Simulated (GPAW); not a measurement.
**Optical response of Ba2HN**

Aim: the dielectric function of Ba2HN, and the optical constants that follow from it.

Method: DFT, PBE, plane-wave PAW (GPAW data sets), scalar-relativistic, RPA, optical limit, in GPAW 26.7.0.

**1. The starting structure**

The structure is trigonal, space group R-3m (No. 166). The conventional cell has a = 4.026 Å, b = 4.026 Å, c = 20.493 Å, α = 90.00°, β = 90.00°, γ = 120.00°. Ba has 3 N at 2.77 Å and 3 H at 3.01 Å nearest. Nearest to N lie 6 Ba at 2.77 Å. H has 6 Ba at 3.01 Å nearest. Farther neighbours and most contacts between anions are not listed.

**2. Ground state**

The self-consistent density comes first; it also tells whether there is a gap, which decides the occupations and the need for a Drude term.

This step: DFT, PBE, plane-wave PAW (GPAW data sets), scalar-relativistic, ground state (GPAW 26.7.0).

File gs.py:

```python
from ase import Atoms
from ase.dft.bandgap import bandgap
from gpaw import GPAW, PW, FermiDirac

atoms = Atoms(['Ba', 'Ba', 'N', 'H'],
              cell=[[2.013000000000, 1.162206091900, 6.831000000000],
                    [-2.013000000000, 1.162206091900, 6.831000000000],
                    [0.000000000000, -2.324412183800, 6.831000000000]],
              scaled_positions=[[0.759960000000, 0.759960000000, 0.759960000000],
                                [0.240040000000, 0.240040000000, 0.240040000000],
                                [0.500000000000, 0.500000000000, 0.500000000000],
                                [0.000000000000, 0.000000000000, 0.000000000000]],
              pbc=[True, True, True])
atoms.calc = GPAW(mode=PW(500), xc='PBE', kpts={'size': (7, 7, 7), 'gamma': True},
                  occupations=FermiDirac(0.05), maxiter=150, txt='gs.txt')
print('energy (eV)', atoms.get_potential_energy())
print('Fermi level (eV)', atoms.calc.get_fermi_level())
print('valence electrons', atoms.calc.get_number_of_electrons())
print('gap (eV)', bandgap(atoms.calc, output=None)[0])
print('direct gap (eV)', bandgap(atoms.calc, direct=True, output=None)[0])
atoms.calc.write('gs.gpw')
```

Command:

```bash
$ OMP_NUM_THREADS=1 python gs.py
```

Numbers of over 12 decimals in the logs are rounded to 6 here.

The program printed:

```text
__  _  _
 | _ |_)|_||  |
 |__||  | ||/\| - 26.7.0

Versions:
  Python: 3.12.14
  ASE:    3.29.0
  Numpy:  2.5.5
  Scipy:  1.18.1
  Libxc:  7.0.0

Input parameters:
  mode=PW(ecut=500.0),
  kpts=MonkhorstPack(size=(7, 7, 7), gamma=True),
  maxiter=150,
  occupations=Occupations(name='fermi-dirac', width=0.05, fixmagmom=False),
  xc=XC(name='PBE')

Diagonalizing LCAO Hamiltonian
Converting LCAO to pw mode

       Ba

       N

       Ba

       H

Atoms  # Å, Bohr magnetons
|   | symbol |         x |         y |         z |    initial magnetic moments |
| 0 |     Ba |  0.000000 | -0.000000 | 15.573860 | ( 0.0000,  0.0000,  0.0000) |
| 1 |     Ba | -0.000000 | -0.000000 |  4.919140 | ( 0.0000,  0.0000,  0.0000) |
| 2 |      N |  0.000000 |  0.000000 | 10.246500 | ( 0.0000,  0.0000,  0.0000) |
| 3 |      H |  0.000000 |  0.000000 |  0.000000 | ( 0.0000,  0.0000,  0.0000) |

Unit cell  # Å
| periodic |         x |         y |        z |  lengths |    angles |
|      yes |  2.013000 |  1.162206 | 6.831000 | 7.215639 | 32.398359 |
|      yes | -2.013000 |  1.162206 | 6.831000 | 7.215639 | 32.398359 |
|      yes |  0.000000 | -2.324412 | 6.831000 | 7.215639 | 32.398359 |

Number of symmetries: 12
Symmetry operations  # r_c * U_cc + t_c -> r_c
|    | kind |            matrix            |
|  0 |  E   |  1, 0, 0,  0, 1, 0,  0, 0, 1 |
|  1 |  σ   |  1, 0, 0,  0, 0, 1,  0, 1, 0 |
|  2 |  σ   |  0, 1, 0,  1, 0, 0,  0, 0, 1 |
|  3 |  C3  |  0, 1, 0,  0, 0, 1,  1, 0, 0 |
|  4 |  C3  |  0, 0, 1,  1, 0, 0,  0, 1, 0 |
|  5 |  σ   |  0, 0, 1,  0, 1, 0,  1, 0, 0 |
|  6 |  C2  |  0, 0,-1,  0,-1, 0, -1, 0, 0 |
|  7 |  S6  |  0, 0,-1, -1, 0, 0,  0,-1, 0 |
|  8 |  S6  |  0,-1, 0,  0, 0,-1, -1, 0, 0 |
|  9 |  C2  |  0,-1, 0, -1, 0, 0,  0, 0,-1 |
| 10 |  C2  | -1, 0, 0,  0, 0,-1,  0,-1, 0 |
| 11 |  i   | -1, 0, 0,  0,-1, 0,  0, 0,-1 |

BZ-sampling:
  Number of BZ points: 343
  Number of IBZ points: 44

  Monkhorst-Pack size: [7, 7, 7]
  Monkhorst-Pack shift: [0, 0, 0]

K-points  # in reciprocal-cell coordinates
|     |                                coordinates |     weight |
|   0 | (  0.00000000,   0.00000000,   0.00000000) | 0.00291545 |
|   1 | (  0.14285714,   0.00000000,  -0.14285714) | 0.01749271 |
|   2 | (  0.14285714,   0.00000000,   0.00000000) | 0.01749271 |
|   3 | (  0.14285714,   0.14285714,  -0.14285714) | 0.01749271 |
|   4 | (  0.14285714,   0.14285714,   0.00000000) | 0.01749271 |
|   5 | (  0.14285714,   0.14285714,   0.14285714) | 0.00583090 |
|   6 | (  0.28571429,  -0.14285714,  -0.14285714) | 0.01749271 |
|   7 | (  0.28571429,   0.00000000,  -0.28571429) | 0.01749271 |
|   8 | (  0.28571429,   0.00000000,  -0.14285714) | 0.03498542 |
|   9 | (  0.28571429,   0.00000000,   0.00000000) | 0.01749271 |
| ... |                                            |            |
|  43 | (  0.42857143,   0.42857143,   0.42857143) | 0.00583090 |

Plane wave coefficients: 2464
Cutoff: 500.0 eV

Spin-components: 1 (collinear spins)
Bands:           15
Projectors:      20
Spin-degeneracy: 2
Datatype:        complex128

Parallelization:
  kpt:    1
  domain: 1
  band:   1

Density:
  Valence electrons: 26.0
  Components: 1
  Grid points: [40 40 40]
  Charge: 0.0  # |e|

Potential:
  Grid points: [40 40 40]

species:
  Ba:
    name:    Barium
    id:
    Z:       56.0
    valence: 10
    core:    46
    charge:  0.0  # [|e|]
    compensation charges:
      type: gauss
      rc: 0.37  # [Å]
      lmax: 2
    cutoffs:
      filter: 2.06  # [Å]
      core: 2.33  # [Å]
    projectors
    | kind |    occ | energy [eV] | rcut [Å] |
    |   5s |  2.000 |     -33.644 |    1.164 |
    |   6s |  2.000 |      -3.229 |    1.164 |
    |   5p |  6.000 |     -18.744 |    1.164 |
    |    p |        |       0.000 |    1.164 |
    |    d |        |       0.000 |    1.164 |
    |    d |        |      27.211 |    1.164 |

    Using partial waves for Ba as LCAO basis

  N:
    name:    Nitrogen
    id:
    Z:       7.0
    valence: 5
    core:    2
    charge:  0.0  # [|e|]
    compensation charges:
      type: gauss
      rc: 0.18  # [Å]
      lmax: 2
    cutoffs:
      filter: 1.11  # [Å]
      core: 0.96  # [Å]
    projectors
    | kind |    occ | energy [eV] | rcut [Å] |
    |   2s |  2.000 |     -18.583 |    0.603 |
    |   2p |  3.000 |      -7.089 |    0.529 |
    |    s |        |       8.629 |    0.603 |
    |    p |        |      20.123 |    0.529 |
    |    d |        |       0.000 |    0.577 |

    Using partial waves for N as LCAO basis

  H:
    name:    Hydrogen
    id:
    Z:       1.0
    valence: 1
    core:    0
    charge:  0.0  # [|e|]
    compensation charges:
      type: gauss
      rc: 0.15  # [Å]
      lmax: 2
    cutoffs:
      filter: 0.85  # [Å]
      core: 0.53  # [Å]
    projectors
    | kind |    occ | energy [eV] | rcut [Å] |
    |   1s |  1.000 |      -6.494 |    0.476 |
    |    s |        |      20.717 |    0.476 |
    |    p |        |       0.000 |    0.476 |

    Using partial waves for H as LCAO basis

Reference energy: -444049.896689  # eV

eigensolver:
  PPCG
  Converge bands: occupied
  niter=2

density mixing:
  MSR1-Mixer
  Pratt-step length: 0.05
  Maximum mixing coefficient: 0.75
  Old densities: 10
  SVD Regularization: 0.005
  Good broyden scale: 1.0
  Trust region scale: 1.0
  Backstep threshold: 4.0
  History deletion threshold: 6.0
  Fourier metric: weight=20.0, sigma=0.015

occupation numbers:
  Fermi-Dirac:
    width: 0.0500  # eV

poisson solver:
  ecut: 4000.0  # eV

xc functional:
  name: PBE with 2 nearest neighbor stencil

convergence criteria:
- Maximum [total energy] change in last 3 cyles: 0.0005 eV / valence electron
- Maximum integral of absolute [dens]ity change: 0.0001 electrons / valence electron
- Maximum integral of absolute [eigenst]ate change: 4e-08 eV^2 / valence electron
maximum number of iterations: 150

SCF iterations
|iter     |      energy | eigst |  dens |
|iter:   1||  -20.504132 | -0.09 |       |
|iter:   2||  -19.261425 | -1.20 | -0.81 |
|iter:   3||  -16.980782 | -0.23 | -0.87 |
|iter:   4||  -16.879240 | -1.33 | -1.26 |
|iter:   5||  -16.861662 | -2.52 | -1.51 |
|iter:   6||  -16.867347 | -2.81 | -2.06 |
|iter:   7||  -16.866919c| -3.16 | -2.48 |
|iter:   8||  -16.866935c| -4.55 | -2.92 |
|iter:   9||  -16.866951c| -5.07 | -3.46 |
|iter:  10||  -16.866946c| -6.01 | -3.78 |
|iter:  11||  -16.866947c| -6.42 | -4.30c|
|iter:  12||  -16.866947c| -7.62c| -4.53c|

Converged in 12 steps
SCF loop duration: 143.775 s (11.981 s/step)
Energy contributions relative to reference atoms: (reference = -444049.896689)

Energy contributions:
  Kinetic:          13.763241
  Coulomb:          -8.036230
  Zero:             -0.183242
  External:          0.000000
  Xc:              -22.410715
  Entropy:          -0.000001
  Spinorbit:         0.000000
  ----------------------------
  Free energy:     -16.866947
  Extrapolated:    -16.866947

dipole moment: (0.000000, -0.000000, -10.083232)  # |e|*Ang

Fermi level: 7.231
Eigenvalues  # (at kpt = [0.000, 0.000, 0.000])
| band index |      eig [eV] | occ [0-2] |
|          0 |       -20.334 |     2.000 |
|        ... |               |           |
|          5 |        -5.072 |     2.000 |
|          6 |        -5.032 |     2.000 |
|          7 |        -5.032 |     2.000 |
|          8 |        -3.448 |     2.000 |
|          9 |         3.726 |     2.000 |
|         10 |         5.156 |     2.000 |
|         11 |         6.004 |     2.000 |
|         12 |         6.004 |     2.000 |
|         13 |         9.938 |     0.000 |
|         14 |         9.994 |     0.000 |

Gap: 1.183 eV
Transition (v -> c):
  (s=0, k=27, n=12, [0.43, 0.14, -0.29]) -> (s=0, k=40, n=13, [0.43, 0.43, 0.00])
Direct/indirect transitions are different
Direct gap: 1.340 eV
Transition at: (s=0, k=39, n=12, [0.43, 0.43, -0.14])

--- standard output ---
energy (eV) -16.866947
Fermi level (eV) 7.231275
valence electrons 26.0
gap (eV) 1.182727
direct gap (eV) 1.340321
```

Wall time 2.6 min (1 thread of AMD EPYC (Zen 3), shared host); peak memory 0.25 GiB.

This step gave:

* energy: -16.87 eV
* Fermi energy: 7.231 eV
* gap on the k-mesh: 1.183 eV
* direct gap on the mesh: 1.340 eV
* electrons: 26

There is a gap, 1.18 eV on this mesh (points off the mesh can give less), so no carriers' term is needed.

**3. Bands for the response**

The response needs many more empty bands than the density does.

This step: DFT, PBE, plane-wave PAW (GPAW data sets), scalar-relativistic, bands at fixed density (GPAW 26.7.0).

File nscf.py:

```python
from ase.dft.bandgap import bandgap
from gpaw import GPAW, FermiDirac

calc = GPAW('gs.gpw').fixed_density(kpts={'size': (9, 9, 9), 'gamma': True}, nbands=63, convergence={'bands': 57},
                                    occupations=FermiDirac(0.001), txt='nscf.txt')
print('gap (eV)', bandgap(calc, output=None)[0])
print('direct gap (eV)', bandgap(calc, direct=True, output=None)[0])
print('top band over the Fermi level (eV)', min(calc.get_eigenvalues(kpt=k)[56] for k in range(len(calc.get_ibz_k_points()))) - calc.get_fermi_level())
calc.write('full.gpw', mode='all')
```

Command:

```bash
$ OMP_NUM_THREADS=1 python nscf.py
```

The program printed:

```text
Diagonalizing LCAO Hamiltonian
Converting LCAO to pw mode
convergence criteria:
- Maximum integral of absolute [eigenst]ate change: 4e-08 eV^2 / valence electron
maximum number of iterations: 150

SCF iterations
|iter     |      energy | eigst |  dens |
|iter:   1||             | +3.73 |       |
|iter:   2||             | +2.48 |       |
|iter:   3||             | +1.41 |       |
|iter:   4||             | +0.05 |       |
|iter:   5||             | -1.00 |       |
|iter:   6||             | -1.96 |       |
|iter:   7||             | -2.63 |       |
|iter:   8||             | -3.48 |       |
|iter:   9||             | -4.14 |       |
|iter:  10||             | -4.99 |       |
|iter:  11||             | -5.67 |       |
|iter:  12||             | -6.39 |       |
|iter:  13||             | -6.88 |       |
|iter:  14||             | -7.26 |       |
|iter:  15||             | -7.51c|       |
SCF steps: 15
  __  _  _
 | _ |_)|_||  |
 |__||  | ||/\| - 26.7.0

Versions:
  Python: 3.12.14
  ASE:    3.29.0
  Numpy:  2.5.5
  Scipy:  1.18.1
  Libxc:  7.0.0

Input parameters:
  mode=PW(ecut=500.0),
  convergence={'bands': 57},
  gpts=array([40, 40, 40]),
  kpts=MonkhorstPack(size=(9, 9, 9), gamma=True),
  maxiter=150,
  nbands=63,
  occupations=Occupations(name='fermi-dirac', width=0.001, fixmagmom=False),
  parallel={},
  xc=XC(name='PBE')

--- standard output ---
gap (eV) 1.125272
direct gap (eV) 1.339222
top band over the Fermi level (eV) 25.798797
```

Run time: 16 min. Hardware: 1 thread; peak memory 0.49 GiB.

Read-outs, printed or worked out from the files:

| Item | Value |
| --- | --- |
| gap on the k-mesh | 1.125 eV |
| direct gap on the mesh | 1.339 eV |

**4. Dielectric function, RPA**

Local fields let the induced charge screen the field inside the cell, which as a rule lowers ε, most along directions where the density is uneven.

This step: DFT, PBE, plane-wave PAW (GPAW data sets), scalar-relativistic, RPA, optical limit (GPAW 26.7.0).

File df.py:

```python
from gpaw.response.df import DielectricFunction

df = DielectricFunction('full.gpw', frequencies={'type': 'nonlinear', 'domega0': 0.03, 'omega2': 8},
                        ecut=50,
                        eta=0.15,
                        nbands=57,
                        txt='df.txt')
for direction in ['x', 'z']:
    df.get_dielectric_function(xc='RPA', direction=direction, filename=f'df_{direction}.csv')
```

Command:

```bash
$ OMP_NUM_THREADS=1 python df.py
```

The program printed:

```text
Using integrator: PointIntegrator
NonLinearFrequencyDescriptor(from 0.000 to 56.600 eV, 481 points)
Nonperiodic BCs:  [False False False]
Using integrator: PointIntegrator
NonLinearFrequencyDescriptor(from 0.000 to 56.600 eV, 481 points)
Nonperiodic BCs:  [False False False]

Calculating chi0 body with:
    Ground state adapter containing:
    Number of spins: 1
    Number of kpoints: 729
    Number of irreducible kpoints: 85
    Number of completely occupied states: 13
    Number of partially occupied states: 13

    Linear response parametrization:
    q_c: [0.0, 0.0, 0.0]
    Number of frequency points: 481
    Planewave cutoff: 50.0
    Number of bands: 57
    Number of planewaves: 73
    Broadening (eta): 0.15

Integrating chi0 body.

Symmetries of q_c:
    Direct symmetries (Uq -> q): 12
    Indirect symmetries (TUq -> q): 0
In total 12 allowed symmetries.

85 groups of equivalent kpoints. 88.340192% reduction.

Integral kind: spectral function

Calculating chi0 optical extensions with:
    Ground state adapter containing:
    Number of spins: 1
    Number of kpoints: 729
    Number of irreducible kpoints: 85
    Number of completely occupied states: 13
    Number of partially occupied states: 13

    Linear response parametrization:
    Number of frequency points: 481
    Planewave cutoff: 50.0
    Number of bands: 57
    Number of planewaves: 73
    Broadening (eta): 0.15
Integrating chi0 head and wings.

Symmetries of q_c:
    Direct symmetries (Uq -> q): 12
    Indirect symmetries (TUq -> q): 0
In total 12 allowed symmetries.

85 groups of equivalent kpoints. 88.340192% reduction.

Integral kind: spectral function wings
```

Run time: 4.4 min. Hardware: 1 thread; peak memory 0.42 GiB.

This step gave:

```
electronic dielectric constant ε∞, mean over x, y and z (by symmetry where fewer were run) : 6.398
main peak of Im epsilon, first axis                                                        : 3.079 eV
centre of weight of the strongest loss peak in the window                                  : 10.30 eV
```

(Part 1 of 2 ends here.)

[Machine, clock and banner lines and Python warnings are left out of the logs.]

[Logs are printed without paths, hosts, clocks, repeated set-up lines and the standing remarks that a program may print on its own settings, such as how far it seeks lower states.]

[Hosts, paths, dates, database ids (printed as entryN), source tags and the programs' standing remarks are cut or masked in the printed files.]
